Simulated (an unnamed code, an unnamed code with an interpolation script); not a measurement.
# PbS (Pnma): what limits a Wannier interpolation of GW

Aim: vary the Wannier model and the GW settings for PbS (Pnma) and see what the interpolated bands lose.

Calculated with the unnamed code; maximally localised Wannier functions, LDA, plane waves, PAW.

## Step 1: Set-up

The structure is orthorhombic, space group Pnma (No. 62). Conventional cell: a = 8.433 Å, b = 4.231 Å, c = 5.982 Å, α = 90.00°, β = 90.00°, γ = 90.00°. Nearest to Pb lie 6 S at 2.98 to 3.00 Å. Nearest to S lie 6 Pb at 2.98 to 3.00 Å. Farther neighbours and most contacts between anions are not listed.

The cell and positions are those that the Materials Project relaxed with its own functionals (PBE, PBE+U or r2SCAN), kept fixed. Spin-orbit coupling is left out unless a step names it. The default PAW set here is soft_2. Its files were made with PBE.

## Step 2: Wannier model on 4×8×8

Localised functions give a small Hamiltonian that interpolates between mesh points at no cost.

The input, input.yaml:

```yaml
crystal:
  lattice:
    - [8.43319393, 0.0, 0.0]
    - [0.0, 4.23050716, 0.0]
    - [0.0, 0.0, 5.9824948]
  atoms:
    - { symbol: Pb, position: [0.12376494, 0.75, 0.75008876] }
    - { symbol: Pb, position: [0.62376494, 0.75, 0.74991124] }
    - { symbol: Pb, position: [0.87623506, 0.25, 0.24991124] }
    - { symbol: Pb, position: [0.37623506, 0.25, 0.25008876] }
    - { symbol: S, position: [0.87475634, 0.25, 0.75094903] }
    - { symbol: S, position: [0.37475634, 0.25, 0.74905097] }
    - { symbol: S, position: [0.12524366, 0.75, 0.24905097] }
    - { symbol: S, position: [0.62524366, 0.75, 0.25094903] }
kpoints:
  mp_grid: { grid: [2, 4, 4] }
hamiltonian:
  xc: lda
scf:
  occupations: { method: fixed }
  n_extra_bands: 113
output:
  wannier:
    kmesh: [4, 8, 8]
    projections: [{ species: Pb, l: p, shell: 6 }, { species: S, l: p, shell: 3 }]
    minimise: true
    write_hr: true
    seedname: w
    conv_tol: 1.0e-06
    max_iter: 20000
    stability_check: false
    disentanglement:
      window: [2.58, 14.26]
      frozen_window: [2.58, 10.94]
      conv_tol: 1.0e-08
```

Launch:

```
$ dft run input.yaml --threads 16 --pin off --max-ram 64512MiB --backend cuda --events-out ev --progress --plain --runs-dir out --devices 1 --max-vram 78GiB
```

Numbers of over 12 decimals in the logs are rounded to 6 here.

Log:

```text
scf.n_extra_bands = 113 over 40 filled bands (N_el = 80.0): the run solves 153 bands
GPUs: using 1 of 1 available (devices: 1).
Engine: dft, aarch64-unknown-linux-gnu
Pseudopotentials: kind: paw
Pseudopotential: Pb, paw, valence charge 14, recommended cutoff 420 eV (normal), Pb.paw
Pseudopotential: S, paw, valence charge 6, recommended cutoff 420 eV (normal), S.paw
Functional definition: SPW92
  exchange = slater_x
  correlation = pw_c
concurrent solve slots: 9 of 16 are kept, ahead of what memory takes: no pass of the eigensolver takes more rounds on 9
[...]
Crystal: 8 atoms, lattice volume = 213.436 Å³
Basis set: ecut = 420 eV, 4169 PW (Γ)
Bands: 153, of which v1, the nominal top of the filled ones, is band 40 counted from 1 (39 counted from 0)
Symmetry: 8 space group operations
Space group: Pnma (ITA 62), of the structure as read, at distance tolerance 6.0e-5 Å
k-points: 18 of 32
Non-local potential: Pb, projectors of the file, l = 0: 2, l = 1: 2, l = 2: 2, l = 3: 2
Non-local potential: S, projectors of the file, l = 0: 2, l = 1: 2, l = 2: 2
PAW form: soft (Blöchl's): semilocal exchange-correlation on the pseudo side does not see the compensation charge
PAW frozen core: Pb, regenerated for the run's functional, and the local potential with it (the file was generated under x = pbe(κ = 0.804, μ = 0.219515), c = pbe(β = 0.066725))
PAW frozen core: S, regenerated for the run's functional, and the local potential with it (the file was generated under x = pbe(κ = 0.804, μ = 0.219515), c = pbe(β = 0.066725))
PAW one-centre angular grid: Pb, 590 points (default); XC on 64 Gauss nodes
PAW one-centre angular grid: S, 110 points (default); XC on 64 Gauss nodes
Initial density: superposition of atomic densities (neutral atoms: chi_scale 0, normalization atom), corrected by the library's trained network
Initial wavefunctions: pseudopotential atomic-orbital guess
[...]
Functional: x = slater, c = lda
SCF iter   1: F=—  HF=-49891.613130 eV  |F-HF|=—  |Δ(HF+E_count)|=         —  Δρ=5.52e-3  dr2=8.92e-2  ethr=1.77e-3  ⟨swp⟩=4.7  Hψ=9318  notcnv=0  defer=1965
preconditioner: auto → Resta (q_TF=auto, 2.317 Å⁻¹)  ε∞=1.6  [insulator: Δε(μ)=0.226 eV  Ē_g=29.219 eV  n_scr=44 (ndim 8)  ℏωp=22.7 eV  f_vac=0.001  ε∞_Penn≈1.6]
SCF iter   2: F=—  HF=-49891.584220 eV  |F-HF|=—  |Δ(HF+E_count)|=   2.89e-2  Δρ=2.25e-3  dr2=6.26e-3  ethr=1.12e-4  ⟨swp⟩=1.6  Hψ=3191  notcnv=0  defer=1988
SCF iter   3: F=—  HF=-49891.582339 eV  |F-HF|=—  |Δ(HF+E_count)|=   1.88e-3  Δρ=8.37e-4  dr2=1.15e-3  ethr=7.83e-6  ⟨swp⟩=3.0  Hψ=1576  notcnv=0  defer=1992
SCF iter   4: F=—  HF=-49891.581971 eV  |F-HF|=—  |Δ(HF+E_count)|=   3.68e-4  Δρ=1.32e-4  dr2=2.40e-5  ethr=1.43e-6  ⟨swp⟩=2.0  Hψ=954  notcnv=0  defer=1951
SCF iter   5: F=—  HF=-49891.581721 eV  |F-HF|=—  |Δ(HF+E_count)|=   2.50e-4  Δρ=1.19e-5  dr2=2.96e-7  ethr=3.00e-8  ⟨swp⟩=2.7  Hψ=1194  notcnv=0  defer=1941
SCF iter   6: F=-49891.581721 eV  HF=-49891.581721 eV  |F-HF|=5.56e-9  |Δ(HF+E_count)|=   7.85e-8  Δρ=2.34e-6  dr2=8.45e-9  ethr=1.25e-10  ⟨swp⟩=17.9  Hψ=27377  notcnv=0
SCF 1 converged in 6 iterations: F = -49891.581721 eV  dr2 = 8.45e-9
[...]
concurrent solve slots: 9 of 16 are kept, ahead of what memory takes: no pass of the eigensolver takes more rounds on 9
[...]
NSCF: frozen V_eff on 18 k-points
[...]
NSCF: frozen V_eff on 79 k-points
the Wannier pass solved 79 of the 256 points of its mesh, and has the states at the others by symmetry: states obtained by the crystal's operations at points that were solved too leave a residual of 4.18e-13 eV (read by the count's bands and the next), within 1.11e-5 eV
SCF converged after 6 iterations
Free energy (F): -49891.581721 eV
[...]
k-point 2: bands = [... 36 lower, 6.1346, 6.1346, 7.7368, 7.7368, 8.0414, 8.0414, 9.6530, 9.6530, ... 19 higher]
  k-point 17: bands = [... 36 lower, 6.8301, 6.8301, 6.8301, 6.8301, 9.2315, 9.2315, 9.2315, 9.2315, ... 19 higher]
Wannier search: line search 1 of at most 20000: gauge-dependent spread (as the search counts it) 2.6038276 Å², largest recent change 8.5e-2 Å² against conv_tol 1.0e-6 Å², 0 stops escaped
WARN: <dir> 1704 periodic images of 1360 elements of H(R) lie 4.88e-4 to 1.95e-3 Å beyond their element's nearest image, near the 9.77e-4 Å window within which an element is shared among its images; whether they share it moves the interpolated H(k) by 1.2e-3 eV (Frobenius norm, root mean square over the Brillouin zone); at the model's own mesh points H(k) does not change
```

The job ended after 11 s (1 × NVIDIA GB200 (shared by 2 runs) with 16 threads of Arm Neoverse V2, shared host; peak memory 1.6 GiB).

Numbers from this step:

- gauge-invariant spread: 72.92 Å²
- diagonal spread: 4.36e-4 Å²
- off-diagonal spread: 2.447 Å²
- total spread: 75.37 Å²
- least projectability: 0.4197
- localisation steps: 35
- disentanglement steps: 47
- r.m.s. interpolation error: 0.001268 eV
- r.m.s. error near the gap: 0.001624 eV

Near the gap the model misses directly solved bands by 1.6 meV r.m.s. and by 17 meV at most in the window tested. This tests the starting bands, not the corrections carried with them.

## Step 3: Wannier model on 2×4×4

Edit input.yaml of step 2 so:

```diff
@@ -23,3 +23,3 @@
   wannier:
-    kmesh: [4, 8, 8]
+    kmesh: [2, 4, 4]
     projections: [{ species: Pb, l: p, shell: 6 }, { species: S, l: p, shell: 3 }]
```

Log:

```text
[...]
GPUs: using 1 of 1 available (devices: 1).
[...]
Crystal: 8 atoms, lattice volume = 213.436 Å³
Basis set: ecut = 420 eV, 4169 PW (Γ)
Bands: 153, of which v1, the nominal top of the filled ones, is band 40 counted from 1 (39 counted from 0)
Symmetry: 8 space group operations
[...]
k-points: 18 of 32
[...]
SCF iter   1: F=—  HF=-49891.613130 eV  |F-HF|=—  |Δ(HF+E_count)|=         —  Δρ=5.52e-3  dr2=8.92e-2  ethr=1.77e-3  ⟨swp⟩=4.7  Hψ=9318  notcnv=0  defer=1965
[...]
SCF iter   6: F=-49891.581721 eV  HF=-49891.581721 eV  |F-HF|=5.56e-9  |Δ(HF+E_count)|=   7.85e-8  Δρ=2.34e-6  dr2=8.45e-9  ethr=1.25e-10  ⟨swp⟩=17.9  Hψ=27377  notcnv=0
SCF 1 converged in 6 iterations: F = -49891.581721 eV  dr2 = 8.45e-9
[...]
NSCF: frozen V_eff on 18 k-points
[...]
SCF converged after 6 iterations
[...]
k-point 2: bands = [... 36 lower, 6.1346, 6.1346, 7.7368, 7.7368, 8.0414, 8.0414, 9.6530, 9.6530, ... 19 higher]
  k-point 17: bands = [... 36 lower, 6.8301, 6.8301, 6.8301, 6.8301, 9.2315, 9.2315, 9.2315, 9.2315, ... 19 higher]
[...]
```

Run time: 2.6 s. Hardware: 1 × NVIDIA GB200 (shared by 2 runs) with 16 threads; peak memory 1.2 GiB.

Numbers from this step:

* gauge-invariant spread: 63.28 Å²
* diagonal spread: 2.62e-4 Å²
* off-diagonal spread: 2.465 Å²
* total spread: 65.75 Å²
* least projectability: 0.4197
* localisation steps: 16
* disentanglement steps: 16
* r.m.s. interpolation error: 0.01476 eV
* r.m.s. error near the gap: 0.01873 eV

Near the gap the model misses directly solved bands by 18.7 meV r.m.s. and by 149 meV at most in the window tested. This tests the starting bands, not the corrections carried with them.

Frozen up to 3.19 eV; above it the model need not follow the bands. The electronic bands at the labelled points (eV, zero at the valence-band top; v1 is the highest filled band, c1 the lowest empty one):

| point | v4 | v3 | v2 | v1 | c1 | c2 | c3 | c4 |
| --- | --- | --- | --- | --- | --- | --- | --- | --- |
| Γ | -1.75 | -1.74 | -0.78 | -0.76 | 1.35 | 1.35 | 2.36 | 2.36 |
| halfway | -1.75 | -1.56 | -1.55 | -0.52 | 1.32 | 2.08 | 2.37 | 3.00 |
| X | -1.71 | -1.71 | -1.13 | -1.13 | 2.56 | 2.56 | 3.24 | 3.24 |
| halfway | -1.64 | -1.64 | -0.92 | -0.92 | 2.10 | 2.10 | 2.35 | 2.35 |
| S | -2.09 | -2.09 | -2.09 | -2.09 | 3.34 | 3.34 | 3.34 | 3.34 |
| halfway | -2.54 | -2.54 | -1.06 | -1.06 | 1.83 | 1.83 | 3.23 | 3.23 |
| Y | -1.73 | -1.73 | -0.75 | -0.75 | 1.38 | 1.38 | 2.39 | 2.39 |
| halfway | -2.11 | -2.09 | -1.69 | -1.13 | 2.59 | 3.25 | 3.29 | 3.30 |
| Γ | -1.75 | -1.74 | -0.78 | -0.76 | 1.35 | 1.35 | 2.36 | 2.36 |
| halfway | -1.68 | -1.26 | -0.57 | -0.54 | 0.91 | 0.91 | 2.12 | 2.12 |
| Z | -1.62 | -1.62 | -0.01 | -0.01 | 0.29 | 0.29 | 1.90 | 1.90 |
| halfway | -1.49 | -1.49 | -0.46 | -0.46 | 0.75 | 0.75 | 2.15 | 2.15 |
| U | -1.06 | -1.06 | -1.04 | -1.04 | 1.52 | 1.52 | 1.55 | 1.55 |
| halfway | -0.78 | -0.78 | -0.77 | -0.77 | 1.36 | 1.36 | 1.37 | 1.37 |
| R | -0.92 | -0.92 | -0.92 | -0.92 | 1.48 | 1.48 | 1.48 | 1.48 |
| halfway | -0.94 | -0.94 | -0.61 | -0.61 | 0.87 | 0.87 | 1.91 | 1.91 |
| T | -0.93 | -0.93 | 0.00 | 0.00 | 0.31 | 0.31 | 1.91 | 1.91 |
| halfway | -1.05 | -1.05 | -0.92 | -0.92 | 1.48 | 1.48 | 1.54 | 1.54 |
| Z | -1.62 | -1.62 | -0.01 | -0.01 | 0.29 | 0.29 | 1.90 | 1.90 |
| jump to X | -1.71 | -1.71 | -1.13 | -1.13 | 2.56 | 2.56 | 3.24 | 3.24 |
| halfway | -1.84 | -1.84 | -1.12 | -1.12 | 2.26 | 2.26 | 2.77 | 2.77 |
| U | -1.06 | -1.06 | -1.04 | -1.04 | 1.52 | 1.52 | 1.55 | 1.55 |
| jump to Y | -1.73 | -1.73 | -0.75 | -0.75 | 1.38 | 1.38 | 2.39 | 2.39 |
| halfway | -1.67 | -1.67 | -0.54 | -0.54 | 0.94 | 0.94 | 2.15 | 2.15 |
| T | -0.93 | -0.93 | 0.00 | 0.00 | 0.31 | 0.31 | 1.91 | 1.91 |
| jump to S | -2.09 | -2.09 | -2.09 | -2.09 | 3.34 | 3.34 | 3.34 | 3.34 |

The same for Kohn-Sham, solved directly:

| point | v4 | v3 | v2 | v1 | c1 | c2 | c3 | c4 |
| --- | --- | --- | --- | --- | --- | --- | --- | --- |
| Γ | -1.75 | -1.74 | -0.78 | -0.76 | 1.34 | 1.35 | 2.36 | 2.36 |
| X | -1.71 | -1.71 | -1.13 | -1.13 | 2.56 | 2.56 | 3.24 | 3.24 |
| S | -2.09 | -2.09 | -2.09 | -2.09 | 3.34 | 3.34 | 3.34 | 3.34 |
| Y | -1.73 | -1.73 | -0.75 | -0.75 | 1.38 | 1.38 | 2.39 | 2.39 |
| Γ | -1.75 | -1.74 | -0.78 | -0.76 | 1.34 | 1.35 | 2.36 | 2.36 |
| Z | -1.62 | -1.62 | -0.01 | -0.01 | 0.29 | 0.29 | 1.90 | 1.90 |
| U | -1.06 | -1.06 | -1.04 | -1.04 | 1.52 | 1.52 | 1.55 | 1.55 |
| R | -0.92 | -0.92 | -0.92 | -0.92 | 1.48 | 1.48 | 1.48 | 1.48 |
| T | -0.93 | -0.93 | 0.00 | 0.00 | 0.31 | 0.31 | 1.91 | 1.91 |
| Z | -1.62 | -1.62 | -0.01 | -0.01 | 0.29 | 0.29 | 1.90 | 1.90 |
| X | -1.71 | -1.71 | -1.13 | -1.13 | 2.56 | 2.56 | 3.24 | 3.24 |
| U | -1.06 | -1.06 | -1.04 | -1.04 | 1.52 | 1.52 | 1.55 | 1.55 |
| Y | -1.73 | -1.73 | -0.75 | -0.75 | 1.38 | 1.38 | 2.39 | 2.39 |
| T | -0.93 | -0.93 | 0.00 | 0.00 | 0.31 | 0.31 | 1.91 | 1.91 |

## Step 4: A faulty Wannier input

Edit input.yaml of step 3 so:

```diff
@@ -32,4 +32,4 @@
     disentanglement:
-      window: [2.58, 14.26]
-      frozen_window: [2.58, 10.94]
+      window: [2.58, 8.04]
+      frozen_window: [2.58, 7.84]
       conv_tol: 1.0e-08
```

Log:

```text
scf.n_extra_bands = 113 over 40 filled bands (N_el = 80.0): the run solves 153 bands
GPUs: using 1 of 1 available (devices: 1).
Engine: dft, aarch64-unknown-linux-gnu
Pseudopotentials: kind: paw
Pseudopotential: Pb, paw, valence charge 14, recommended cutoff 420 eV (normal), Pb.paw
Pseudopotential: S, paw, valence charge 6, recommended cutoff 420 eV (normal), S.paw
Functional definition: SPW92
  exchange = slater_x
  correlation = pw_c
concurrent solve slots: 9 of 16 are kept, ahead of what memory takes: no pass of the eigensolver takes more rounds on 9
[...]
Crystal: 8 atoms, lattice volume = 213.436 Å³
Basis set: ecut = 420 eV, 4169 PW (Γ)
Bands: 153, of which v1, the nominal top of the filled ones, is band 40 counted from 1 (39 counted from 0)
Symmetry: 8 space group operations
Space group: Pnma (ITA 62), of the structure as read, at distance tolerance 6.0e-5 Å
k-points: 18 of 32
Non-local potential: Pb, projectors of the file, l = 0: 2, l = 1: 2, l = 2: 2, l = 3: 2
Non-local potential: S, projectors of the file, l = 0: 2, l = 1: 2, l = 2: 2
PAW form: soft (Blöchl's): semilocal exchange-correlation on the pseudo side does not see the compensation charge
PAW frozen core: Pb, regenerated for the run's functional, and the local potential with it (the file was generated under x = pbe(κ = 0.804, μ = 0.219515), c = pbe(β = 0.066725))
PAW frozen core: S, regenerated for the run's functional, and the local potential with it (the file was generated under x = pbe(κ = 0.804, μ = 0.219515), c = pbe(β = 0.066725))
PAW one-centre angular grid: Pb, 590 points (default); XC on 64 Gauss nodes
[...]
NSCF: frozen V_eff on 18 k-points
[...]
concurrent solve slots: 10 of 16 are kept, ahead of what memory takes: no pass of the eigensolver takes more rounds on 10
[...]
NSCF: frozen V_eff on 20 k-points
the Wannier pass solved 20 of the 32 points of its mesh, and has the states at the others by symmetry: states obtained by the crystal's operations at points that were solved too leave a residual of 3.87e-13 eV (read by the count's bands and the next), within 1.67e-5 eV
SCF converged after 6 iterations
Free energy (F): -49891.581721 eV
Harris-Foulkes:  -49891.581721 eV  (|F-HF|=5.56e-9)
Internal energy: -49891.581721 eV  (E = F + TS)
E sigma→0 (E₀):  -49891.581721 eV
Fermi energy:    7.749947 eV
--- Per-component energies (eV) ---
  E_band       = -264.969627
  E_kinetic    = 1573.096481
  E_local      = -4971.314980  (includes V_loc(G=0)·N_el)
  E_nonlocal   = 1534.140573
  E_hartree    = 1917.430703
  E_xc         = -1261.793967
  E_vxc        = -884.632863  (∫ρ·V_xc dr)
  E_paw        = -42675.298230  (= ΣΔE_a)
  E_vpaw       = -1351.115912  (= ΣTr[D̂ρ^β])
  E_aug_tail   = 0.000184  (compensation charges beyond the density's cutoff)
  E_ewald      = -6008.144421
  E_core_change = 0.301936  (= ΣΔE_core)
  E_smearing   = -0.000000  (= −TS)
  E_closure    = 0.000000  (closes the sum)
  Σ components = -49891.581721   (vs F -49891.581721, Δ=0.00e0)
--- Band table (eV; the first three rows and the last of 18) ---
  k-point 0: bands = [... 36 lower, 5.9971, 6.0118, 6.9654, 6.9903, 9.0950, 9.1032, 10.1071, 10.1101, ... 19 higher]
  k-point 1: bands = [... 36 lower, 6.0690, 6.4948, 7.1833, 7.2084, 8.6618, 8.6634, 9.8721, 9.8749, ... 19 higher]
  k-point 2: bands = [... 36 lower, 6.1346, 6.1346, 7.7368, 7.7368, 8.0414, 8.0414, 9.6530, 9.6530, ... 19 higher]
  k-point 17: bands = [... 36 lower, 6.8301, 6.8301, 6.8301, 6.8301, 9.2315, 9.2315, 9.2315, 9.2315, ... 19 higher]
```

Elapsed: 4 s, on 1 × NVIDIA GB200 (shared by 2 runs) with 16 threads; peak memory 1.2 GiB.

The self-consistent loop converged; the step after it was not made. The program's words: output.wannier: at mesh point 0 (counted from 0) output.wannier.disentanglement.window holds 12 states for 24 functions, beside 0 of inner shells that are left out. Raise the window's top, and output.wannier.disentanglement.top_band where it is typed. No Wannier file is written

The fault put into this input: an outer window with too few states.

(Continued in part 2 of 2.)

[Paths, hosts, dates, memory and timing lines, banners, echoed tables and standing remarks are left out of the program output.]

[Logs are printed without paths, hosts, clocks, repeated set-up lines and the standing remarks that a program may print on its own settings, such as how far it seeks lower states.]

[Runs of the session that timed out or met a known fault of the program may be left out.]

[Hosts, paths, dates, database ids (printed as entryN), source tags and the programs' standing remarks are cut or masked in the printed files.]
